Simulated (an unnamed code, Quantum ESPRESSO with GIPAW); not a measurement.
# BaF2: from the crystal structure to its NMR spectrum

The task is to compute NMR shifts of BaF2 site by site and to simulate its spectra.

Main program and level: Quantum ESPRESSO with GIPAW 8.0dev (patched build); DFT, PBEsol, plane-wave PAW (pslibrary 1.0.0 recipes), scalar-relativistic, GIPAW; a patched development version of the program.

### Step 1. The starting structure

Symmetry: P6_3/mmc, No. 194, hexagonal system. The conventional cell has a = 4.455 Å, b = 4.455 Å, c = 6.217 Å, α = 90.00°, β = 90.00°, γ = 120.00°. Ba has 11 F at 2.57 to 3.11 Å nearest. Nearest to F lie 5 Ba at 2.57 to 3.11 Å. F has 6 F at 3.01 Å and 6 Ba at 3.01 Å nearest. Farther neighbours and most contacts between anions are not listed.

The cell is a computed entry of the Materials Project; it need not be the form that is stable at ambient conditions.

### Step 2. Ground state

GIPAW is a response on top of the ground state, so the wavefunctions come first. Their errors pass straight into the induced current, hence the tight threshold. No empty states are asked for: the response is solved without them. The mesh has a spacing of 0.41 Å⁻¹ at most. The PAW files were made with ld1.x from the pslibrary 1.0.0 recipes, with GIPAW reconstruction switched on (the recipe of F slightly mended, as the packaged one fails to give a sound file).

Input file scf.in:

```
&control
  calculation = 'scf'
  prefix = 'x'
  outdir = './tmp/'
  pseudo_dir = './'
/
&system
  ibrav = 0
  nat = 6
  ntyp = 2
  ecutwfc = 55
  ecutrho = 330
  nbnd = 24
/
&electrons
  conv_thr = 1.0d-10
  mixing_beta = 0.7
  electron_maxstep = 100
/
ATOMIC_SPECIES
  Ba 137.327 Ba.pbesol-spn-kjpaw_psl.1.0.0-gipaw.UPF
  F 18.998 F.pbesol-n-kjpaw_psl.1.0.0-gipaw.UPF
CELL_PARAMETERS angstrom
  4.45539047 0.00000000 0.00000000
  -2.22769523 3.85848133 0.00000000
  0.00000000 0.00000000 6.21667000
ATOMIC_POSITIONS crystal
  Ba 0.66666667 0.33333333 0.75000000
  Ba 0.33333333 0.66666667 0.25000000
  F 0.33333333 0.66666667 0.75000000
  F 0.66666667 0.33333333 0.25000000
  F 0.00000000 0.00000000 0.00000000
  F 0.00000000 0.00000000 0.50000000
K_POINTS automatic
  4 4 3 0 0 0
```

The run is started by

```console
$ mpirun -np 2 pw.x -nk 2 -in scf.in > scf.out
```

Output:

```text
[...]
as large as its charge; the limit is 4.5
     Functions over the limit replaced by smooth ones with the moment of the charge, as mend_augmentation asks: 4
     This moves results (see INPUT_PW). Waves and levels in the save fit builds from 8.0dev_s219 on
     using ibrav=0 with symmetry is DISCOURAGED, use correct ibrav instead

     bravais-lattice index     =            0
     lattice parameter (alat)  =       8.4195  a.u.
     unit-cell volume          =     721.2014 (a.u.)^3
     number of atoms/cell      =            6
     number of atomic types    =            2
     number of electrons       =        48.00
     number of Kohn-Sham states=           24
     kinetic-energy cutoff     =      55.0000  Ry
     charge density cutoff     =     330.0000  Ry
     scf convergence threshold =      1.0E-10
     mixing beta               =       0.7000
     number of iterations used =            8  plain     mixing
     Exchange-correlation= SLA-PW-PSX-PSC
                           (   1   4  10   8   0   0   0)
[...]
Ba               10.00   137.32700     Ba( 1.00)
     F                 7.00    18.99800     F ( 1.00)

     24 Sym. Ops., with inversion, found (12 have fractional translation)
[...]
number of k points=     8
[...]
Dense  grid:    73009 G-vectors     FFT dimensions: (  50,  50,  72)

     Smooth grid:    39703 G-vectors     FFT dimensions: (  40,  40,  60)

     Check: negative core charge=   -0.000002

     Initial potential from superposition of free atoms

     starting charge      47.9687, renormalised to      48.0000
     Starting wfcs are   26 randomized atomic wfcs

     Self-consistent Calculation

     iteration #  1     ecut=    55.00 Ry     beta= 0.70
     Davidson diagonalization with overlap
     ethr =  1.00E-02,  avg # of iterations =  2.0

     total energy              =   -1095.12387917 Ry
     estimated scf accuracy    <       0.78569291 Ry

     iteration #  2     ecut=    55.00 Ry     beta= 0.70
     Davidson diagonalization with overlap
     ethr =  1.64E-03,  avg # of iterations =  3.8

     total energy              =   -1095.32729621 Ry
     estimated scf accuracy    <       1.22582091 Ry

     iteration #  3     ecut=    55.00 Ry     beta= 0.70
     Davidson diagonalization with overlap
     ethr =  1.64E-03,  avg # of iterations =  2.4

     total energy              =   -1095.53861980 Ry
     estimated scf accuracy    <       0.01019832 Ry

[...]
total energy              =   -1095.54957332 Ry
[...]
iteration # 14     ecut=    55.00 Ry     beta= 0.70
     Davidson diagonalization with overlap
     ethr =  4.97E-12,  avg # of iterations =  3.9

     total energy              =   -1095.54957332 Ry
     estimated scf accuracy    <          4.4E-10 Ry

     iteration # 15     ecut=    55.00 Ry     beta= 0.70
     Davidson diagonalization with overlap
     ethr =  9.20E-13,  avg # of iterations =  2.1

     End of self-consistent calculation
     [one-electron energies left out]

!    total energy              =   -1095.54957332 Ry
     total all-electron energy =    -33327.560299 Ry
     estimated scf accuracy    <          7.5E-11 Ry

     The total energy is the sum of the following terms:
     one-electron contribution =     -85.20826547 Ry
     hartree contribution      =      75.04159598 Ry
     xc contribution           =     -78.35423097 Ry
     ewald contribution        =    -226.95208847 Ry
     one-center paw contrib.   =    -780.07658439 Ry

     convergence has been achieved in  15 iterations
[...]
JOB DONE.
```

It converged in 15 cycles to an estimated accuracy of 7e-11 Ry, on 8 irreducible k-points.

### Step 3. Shieldings

The job finds the current that a weak uniform field induces (applied as a long wave, q_gipaw) and the field that this current makes at each nucleus. On atoms with p or d valence electrons much of the paramagnetic part arises close to the nucleus, where the PAW partial waves rebuild the true states. pawproj makes the reconstruction use the PAW data sets' own projectors.

Input file nmr.in:

```
&inputgipaw
  job = 'nmr'
  prefix = 'x'
  tmp_dir = './tmp/'
  restart_mode = 'from_scratch'
  verbosity = 'low'
  q_gipaw = 0.01
  spline_ps = .true.
  conv_threshold = 1.0d-14
  use_nmr_macroscopic_shape = .false.
  pawproj(1) = .true.
  pawproj(2) = .true.
/
```

The run is started by

```console
$ mpirun -np 2 gipaw.x -in nmr.in > nmr.out
```

Output:

```text
[banner, memory and clock lines left out]
[a note of our patched build left out]

     Parallelizing q-star over 1 images

     IMPORTANT: XC functional enforced from input :
     Exchange-correlation= PBESOL
                           (   1   4  10   8   0   0   0)
     Any further DFT definition will be discarded
     Please, verify this is what you really want

     In Ba.pbesol-spn-kjpaw_psl.1.0.0-gipaw.UPF the largest augmentation function (projectors 4 and 5, L = 2) is 20.3 times
     as large as its charge; the limit is 4.5
     Functions over the limit replaced by smooth ones with the moment of the charge, as in the saved run: 4

     Check: negative core charge=   -0.000002
[...]
projs nearly linearly dependent: l=0  n1,n2= 1, 2  s=  0.99040722
[...]
WARNING: some symmetry operations do not permute x, y and z, so the susceptibility and the shape term are
     wrong: all shieldings move alike (in wurtzite BN nosym gave 13 and 6 ppm more at 3 and 6 points an axis).
     Run pw.x with nosym, and raise the mesh until the susceptibility stays

     alpha_pv=     48.5568 eV

     spline_ps is .false., expect some extrapolation errors

     q-space interpolation up to    66.00 Rydberg

     GIPAW job: nmr
     NMR macroscopic correction: no
[...]
Computing the magnetic susceptibility     isolve=0    ethr=  0.1000E-13
     Starting from scratch
     k-point #    1 of     8      pool #  1
[...]
End of magnetic susceptibility calculation

     f-sum rule (1st term):
           -48.2699          0.0000         -0.0000
             0.0000        -48.2699         -0.0000
             0.0000          0.0000        -48.2661

     f-sum rule (2nd term):
            -0.8782          0.0000          0.0000
             0.0000         -0.8782         -0.0000
            -0.0000          0.0000         -0.8854

     f-sum rule (should be   -49.1387):
           -49.1481          0.0000         -0.0000
             0.0000        -49.1481         -0.0000
            -0.0000          0.0000        -49.1515

[... susceptibilities left out ...]
     Contributions to the NMR chemical shifts: -------------------------------

     Macroscopic shape contribution in ppm:                    0.00
             0.0000          0.0000          0.0000
             0.0000          0.0000          0.0000
             0.0000          0.0000          0.0000

     Core contribution in ppm:

     Atom  1  Ba  pos: (  0.500000  0.288675  1.046486)  core sigma:        6128.20
     Atom  2  Ba  pos: ( -0.000000  0.577350  0.348829)  core sigma:        6128.20
     Atom  3  F   pos: ( -0.000000  0.577350  1.046486)  core sigma:         305.83
     Atom  4  F   pos: (  0.500000  0.288675  0.348829)  core sigma:         305.83
     Atom  5  F   pos: (  0.000000  0.000000  0.000000)  core sigma:         305.83
     Atom  6  F   pos: (  0.000000  0.000000  0.697657)  core sigma:         305.83

     Bare contribution in ppm:

     Atom  1  Ba  pos: (  0.500000  0.288675  1.046486)  bare sigma:         104.12
[...]
Atom  2  Ba  pos: ( -0.000000  0.577350  0.348829)  bare sigma:         104.12
[...]
Atom  3  F   pos: ( -0.000000  0.577350  1.046486)  bare sigma:          50.31
[...]
Atom  4  F   pos: (  0.500000  0.288675  0.348829)  bare sigma:          50.31
[...]
Atom  5  F   pos: (  0.000000  0.000000  0.000000)  bare sigma:          72.49
[...]
Atom  6  F   pos: (  0.000000  0.000000  0.697657)  bare sigma:          72.49
[...]
Diamagnetic contribution in ppm:

     Atom  1  Ba  pos: (  0.500000  0.288675  1.046486)  dia sigma:         -38.34
[...]
Atom  2  Ba  pos: ( -0.000000  0.577350  0.348829)  dia sigma:         -38.34
[...]
Atom  3  F   pos: ( -0.000000  0.577350  1.046486)  dia sigma:          43.00
[...]
Atom  4  F   pos: (  0.500000  0.288675  0.348829)  dia sigma:          43.00
[...]
Atom  5  F   pos: (  0.000000  0.000000  0.000000)  dia sigma:          42.73
[...]
Atom  6  F   pos: (  0.000000  0.000000  0.697657)  dia sigma:          42.73
[...]
Paramagnetic contribution in ppm:

     Atom  1  Ba  pos: (  0.500000  0.288675  1.046486)  para sigma:       -3344.25
[...]
Atom  2  Ba  pos: ( -0.000000  0.577350  0.348829)  para sigma:       -3344.25
[...]
Atom  3  F   pos: ( -0.000000  0.577350  1.046486)  para sigma:           0.27
[...]
Atom  4  F   pos: (  0.500000  0.288675  0.348829)  para sigma:           0.27
[...]
Atom  5  F   pos: (  0.000000  0.000000  0.000000)  para sigma:         112.11
[...]
Atom  6  F   pos: (  0.000000  0.000000  0.697657)  para sigma:         112.11
[...]
Paramagnetic US occ-occ contribution in ppm:

     Atom  1  Ba  pos: (  0.500000  0.288675  1.046486)  para_oo sigma:         -10.55
[...]
Atom  2  Ba  pos: ( -0.000000  0.577350  0.348829)  para_oo sigma:         -10.55
[...]
Atom  3  F   pos: ( -0.000000  0.577350  1.046486)  para_oo sigma:           1.55
[...]
Atom  4  F   pos: (  0.500000  0.288675  0.348829)  para_oo sigma:           1.55
[...]
Atom  5  F   pos: (  0.000000  0.000000  0.000000)  para_oo sigma:           0.83
[...]
Atom  6  F   pos: (  0.000000  0.000000  0.697657)  para_oo sigma:           0.83
[...]
Paramagnetic US L_R Q_R contribution in ppm:

     Atom  1  Ba  pos: (  0.500000  0.288675  1.046486)  para_lq sigma:        2407.83
[...]
Atom  2  Ba  pos: ( -0.000000  0.577350  0.348829)  para_lq sigma:        2407.83
[...]
Atom  3  F   pos: ( -0.000000  0.577350  1.046486)  para_lq sigma:        -311.01
[...]
Atom  4  F   pos: (  0.500000  0.288675  0.348829)  para_lq sigma:        -311.01
[...]
Atom  5  F   pos: (  0.000000  0.000000  0.000000)  para_lq sigma:        -323.36
[...]
Atom  6  F   pos: (  0.000000  0.000000  0.697657)  para_lq sigma:        -323.36
[...]
Total NMR chemical shifts in ppm: ---------------------------------------
     (adopting the Simpson convention for anisotropy and asymmetry)-----------

     Atom  1  Ba  pos: (  0.500000  0.288675  1.046486)  Total sigma:        5247.01
          5314.5070          0.0000          0.0000
             0.0000       5314.5070          0.0000
             0.0000          0.0000       5112.0258

     Ba      1    anisotropy:   -202.48    eta:    0.0000
[...]
Atom  2  Ba  pos: ( -0.000000  0.577350  0.348829)  Total sigma:        5247.01
[... its tensor is left out ...]
     Atom  3  F   pos: ( -0.000000  0.577350  1.046486)  Total sigma:          89.94
           103.4582          0.0000         -0.0000
             0.0000        103.4582          0.0000
            -0.0000          0.0000         62.8922

     F       3    anisotropy:    -40.57    eta:    0.0000
[...]
Atom  4  F   pos: (  0.500000  0.288675  0.348829)  Total sigma:          89.94
[... its tensor is left out ...]
     Atom  5  F   pos: (  0.000000  0.000000  0.000000)  Total sigma:         210.62
           205.0549          0.0000          0.0000
             0.0000        205.0549          0.0000
             0.0000          0.0000        221.7505

     F       5    anisotropy:     16.70    eta:    0.0000
[...]
Atom  6  F   pos: (  0.000000  0.000000  0.697657)  Total sigma:         210.62
[... its tensor is left out ...]
```

The f-sum rule is met to 0.013 of 49.1 (0.03 %). Converged shieldings require that this miss be small, but a small miss does not prove them. gipaw.x warns that with these symmetry operations the susceptibility and the shape term are unreliable; the other terms are not touched. This build smooths some augmentation functions of the files as it reads them, which, it says, moves results; by how much was not measured here.

From the symmetric part of each tensor, with principal values σ11 ≤ σ22 ≤ σ33: σ_iso is their mean, the span is σ33 − σ11 and the skew 3(σ_iso − σ22)/span. (gipaw.x prints an anisotropy in another convention.)

| site | atom no. | atoms in cell | σ_iso (ppm) | span (ppm) | skew |
| --- | --- | --- | --- | --- | --- |
| Ba | 1 | 2 | 5247 | 202 | -1.00 |
| F(1) | 3 | 2 | 89.9 | 40.6 | -1.00 |
| F(2) | 5 | 2 | 210.6 | 16.7 | 1.00 |

The macroscopic shape term is switched off. For a spherical sample the valence susceptibility of this run would add about 10 ppm to every site, a rough estimate, since the susceptibility converges slowly and lacks part of the PAW terms, above all in hexagonal and trigonal cells. Differences within the crystal don't depend on it, but shieldings of different compounds can't be compared to better than a few ppm without it.

An axis of order three or more runs through Ba, F(1) and F(2), so two principal values coincide and the skew is ±1. In this run the largest span among the lighter atoms is that of F(1) (site symmetry -6m2), with principal values 62.9, 103.5 and 103.5 ppm.

How the isotropic values are made up (ppm). The core part is that of the free atom's core; bare is the current of the smooth valence states; the last two are what the PAW spheres add to the diamagnetic and the paramagnetic current:

| site | core | bare | reconstruction, dia | reconstruction, para |
| --- | --- | --- | --- | --- |
| Ba | 6128.2 | 104.1 | -38.3 | -947.0 |
| F(1) | 305.8 | 50.3 | 43.0 | -309.2 |
| F(2) | 305.8 | 72.5 | 42.7 | -210.4 |

### Step 4. Field gradients

137Ba has a quadrupole moment, which couples to the field gradient and broadens the lines. The gradient is a property of the ground-state density and needs no response; it is taken from a second code that counts the whole PAW charge. C_Q = eQV_zz/h, with Q = 0.236 barn for 137Ba.

This step: DFT, PBEsol, plane-wave PAW, default files (PAW set soft_2), scalar-relativistic, field gradients (unnamed code), on the same atoms.

The gradients were asked for in a first single point on this cell, whose log ends:

```text
[... set-up, SCF cycles and energies left out ...]
--- PAW observables at the nuclei: V_zz in 10²¹ V/m², potentials from the cell's mean, atoms counted from 1 ---
  atom   1  Ba V_zz =   +18.371384   η = 0.0000   by run symmetry: allowed   C_q = +104.8355 MHz
  atom   2  Ba V_zz =   +18.371384   η = 0.0000   by run symmetry: allowed   C_q = +104.8355 MHz
  atom   3  F  V_zz =    +2.068898   η = 0.0000   by run symmetry: allowed
  atom   4  F  V_zz =    +2.068898   η = 0.0000   by run symmetry: allowed
  atom   5  F  V_zz =    -2.177907   η = 0.0000   by run symmetry: allowed
  atom   6  F  V_zz =    -2.177907   η = 0.0000   by run symmetry: allowed
[the lines on potentials at the nuclei are left out]
```

It took 2.4 s on 2 threads of Arm Neoverse V2, shared host; peak memory 0.41 GiB.

The same from gipaw.x, job efg, which warns that it leaves out the neighbours' augmentation charge. V_zz in 10²¹ V/m²:

| site | unnamed code | gipaw.x | η_Q, first | η_Q, second |
| --- | --- | --- | --- | --- |
| Ba | 18.371 | 18.518 | 0.00 | 0.00 |
| F(1) | 2.069 | 2.379 | 0.00 | 0.00 |
| F(2) | -2.178 | -2.052 | 0.00 | 0.00 |

Among gradients over 0.05 the ratio is farthest from one on F(1), by 15 %; the first column is used below.

The coupling of 137Ba on Ba (spin 3/2, C_Q 104.84 MHz) is strong: ν_Q = 3C_Q/[2I(2I−1)] reaches 117 % of the Zeeman splitting at 9.4 T. Second-order theory fails there; such lines are recorded static at high field, or by NQR.

(Part 1 of 2 ends here.)

[Banner, clock, file and message-heading lines were taken out of the pw.x and gipaw.x logs.]

[Logs are printed without paths, hosts, clocks, repeated set-up lines and the standing remarks that a program may print on its own settings, such as how far it seeks lower states.]

[Hosts, paths, dates, database ids (printed as entryN), source tags and the programs' standing remarks are cut or masked in the printed files.]

[Where no reference line passes its bar on scatter, no shift is given, so a measured shift of this compound may stand uncompared.]
